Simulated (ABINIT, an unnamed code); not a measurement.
Two runs on K2H6Pt (Fm-3m).

```
K H Pt
1.0
     0.00000    4.06002    4.06002
     4.06002    0.00000    4.06002
     4.06002    4.06002    0.00000
K H Pt
2 6 1
Direct
  0.75000 0.75000 0.75000
  0.25000 0.25000 0.25000
  0.79786 0.79786 0.20214
  0.20214 0.79786 0.20214
  0.79786 0.20214 0.20214
  0.20214 0.20214 0.79786
  0.79786 0.20214 0.79786
  0.20214 0.79786 0.79786
  0.00000 0.00000 0.00000
```

The cell and positions are those that the Materials Project relaxed with its own functionals (PBE, PBE+U or r2SCAN), kept fixed. Spin-orbit coupling is left out unless a run names it.

The first (ABINIT, G0W0 on LDA, norm-conserving files, 2×2×2 mesh, 109 bands, screening to 114.3 eV, Godby-Needs plasmon pole) moved the gap on the mesh from 3.72 eV to 6.07 eV.

**Question.** What gap does the second give (ABINIT, one-shot Hartree-Fock on LDA, norm-conserving files, 2×2×2 mesh, 25 bands, static)?

10.56 eV, that is +4.50 eV from the first. Without screening, exchange opens the gap far too much.

The 2×2×2 mesh is coarse for this cell, which bears on the long-range parts of exchange and screening.

The runs have no spin polarisation. For a closed low-spin shell that is the natural state; where a d or f shell is open it is a constraint, and the gap is then not the crystal's own.

Measured cost of this study's runs, whether or not they are used above (ABINIT, K2H6Pt, 9 atoms, cutoff 34 Ha), all on 4 MPI ranks of Arm Neoverse V1, shared host:

| run | level | k-mesh | bands | screening cutoff | frequencies | wall time |
| --- | --- | --- | --- | --- | --- | --- |
| SCF | LDA | 4×4×4 | – | – | – | 34 s |
| states at fixed density | LDA | 2×2×2 | 260 | – | – | 2.8 min |
| screening | LDA | 2×2×2 | 109 | 4.2 Ha | plasmon pole | 19 s |
| G0W0 self-energy | LDA | 2×2×2 | 109 | 4.2 Ha | plasmon pole | 14 s |
| one-shot Hartree-Fock self-energy | Hartree-Fock on LDA | 2×2×2 | 25 | – | – | 5.3 s |

Each time is that of one step. Some steps read the files of earlier runs, which need not all be listed here.

[Paths, hosts, dates, memory and timing lines, banners, echoed tables and standing remarks are left out of the program output.]

[Logs are printed without paths, hosts, clocks, repeated set-up lines and the standing remarks that a program may print on its own settings, such as how far it seeks lower states.]

[Runs of the session that timed out or met a known fault of the program may be left out.]

[Hosts, paths, dates, database ids (printed as entryN), source tags and the programs' standing remarks are cut or masked in the printed files.]

[G0W0 gaps are taken among the corrected bands and points alone; a level outside them can change the order at an edge.]

[Where the unnamed code stands beside ABINIT at settings called matched, ABINIT's density can come from a denser mesh and the files from another edition; pairs whose starting gaps differed by over 0.03 eV were left out, so agreement reads better than it is.]
